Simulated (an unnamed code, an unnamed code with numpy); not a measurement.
# SiO2: Seebeck coefficient, 900 K against p-type doping, fitted and tested on a withheld row

System: SiO2, 4 Si and 8 O in the cell, space group Ama2. Cell as run: a = 8.332, b = 5.076, c = 5.076 Å, angles 120.9, 90.0, 90.0°, 12 atoms. From the study “SiO2: band edges, effective masses and transport”.

Method: DFT PBEsol, scalar-relativistic, plane waves, PAW; PAW set soft_1 (unnamed code). Settings shared by all rows: cutoff 600 eV. Semilocal functionals usually give gaps that are too small, and light masses that are too light along with them.

Boltzmann transport in rigid bands with a constant relaxation time, without phonon drag. Mean of the diagonal.

Computed values, one withheld:

```
p-type doping (cm⁻³)  Seebeck coefficient, 900 K (μV/K)
            1.000e17                             1052.7
            1.000e18                              854.2
            3.000e18                              759.6
            1.000e19                              655.8
            3.000e19                              561.2
            1.000e20                              457.6
            3.000e20                              363.4
            1.000e21                                  ?
```

Q: Fit the rows given and predict the Seebeck coefficient, 900 K at p-type doping = 1.000e21 cm⁻³.

**Law.** For a non-degenerate semiconductor the Seebeck coefficient moves by (k/e) ln 10 = 198 μV/K for each decade of carriers, a straight line in log10 n. Only rows with |S| over 200 μV/K (a picked bound, near the onset of degeneracy) and past any maximum of |S| are used. In symbols, S = c0 + c1 log10 n, with Seebeck coefficient, 900 K in μV/K.

**Fit.** Least squares on 7 rows: the means are 18.9187 for log10 n and 672.071 for the value; the sums about the means are Sxx = 8.63634 and Sxy = -1712.43. So c1 = Sxy/Sxx = -198.282 and c0 = 672.071 − c1 × 18.9187 = 4423.31.

```
p-type doping (cm⁻³)  log10 n  computed      fit  computed − fit
            1.000e17       17    1052.7  1052.52            0.18
            1.000e18       18     854.2   854.23           -0.03
            3.000e18   18.477     759.6   759.65           -0.05
            1.000e19       19     655.8   655.95           -0.15
            3.000e19   19.477     561.2   561.37           -0.17
            1.000e20       20     457.6   457.67           -0.07
            3.000e20   20.477     363.4   363.09            0.31
```

The slope is -198 μV/K a decade, 100 % of the non-degenerate 198.

**Prediction.** At p-type doping = 1.000e21 cm⁻³, log10 n = 21, so the law predicts 259.39 μV/K. The computed value is 261.0 μV/K, 1.61 above the prediction (0.6 % of it). The row lies beyond the fitted rows, so this is an extrapolation. The miss is 9.7 times the rms residual of the fit, 0.17.

Measured cost of this study's runs, whether or not they are used above (unnamed code, PBEsol, SiO2, 12 atoms, cutoff 600 eV), all on 8 threads of Arm Neoverse V2, shared host:

| run | k-mesh | dense mesh | runs | wall time |
| --- | --- | --- | --- | --- |
| SCF | 2×4×4 | – | 1 | 2.2 s |
| cell relaxation | 4×6×6 | – | 2 | 28 to 46 s each |
| SCF, dense-mesh levels and bands, from a saved state | 4×6×6 | 6×10×10 | 1 | 43 s |
| SCF and states at listed k-points, from a saved state | 4×6×6 | – | 1 | 31 s |

Each time is that of one step. Some steps read the files of earlier runs, which need not all be listed here.

[Launcher and loader lines and one remark on files are left out of these logs.]

[Logs are printed without paths, hosts, clocks, repeated set-up lines and the standing remarks that a program may print on its own settings, such as how far it seeks lower states.]

[Hosts, paths, dates, database ids (printed as entryN), source tags and the programs' standing remarks are cut or masked in the printed files.]
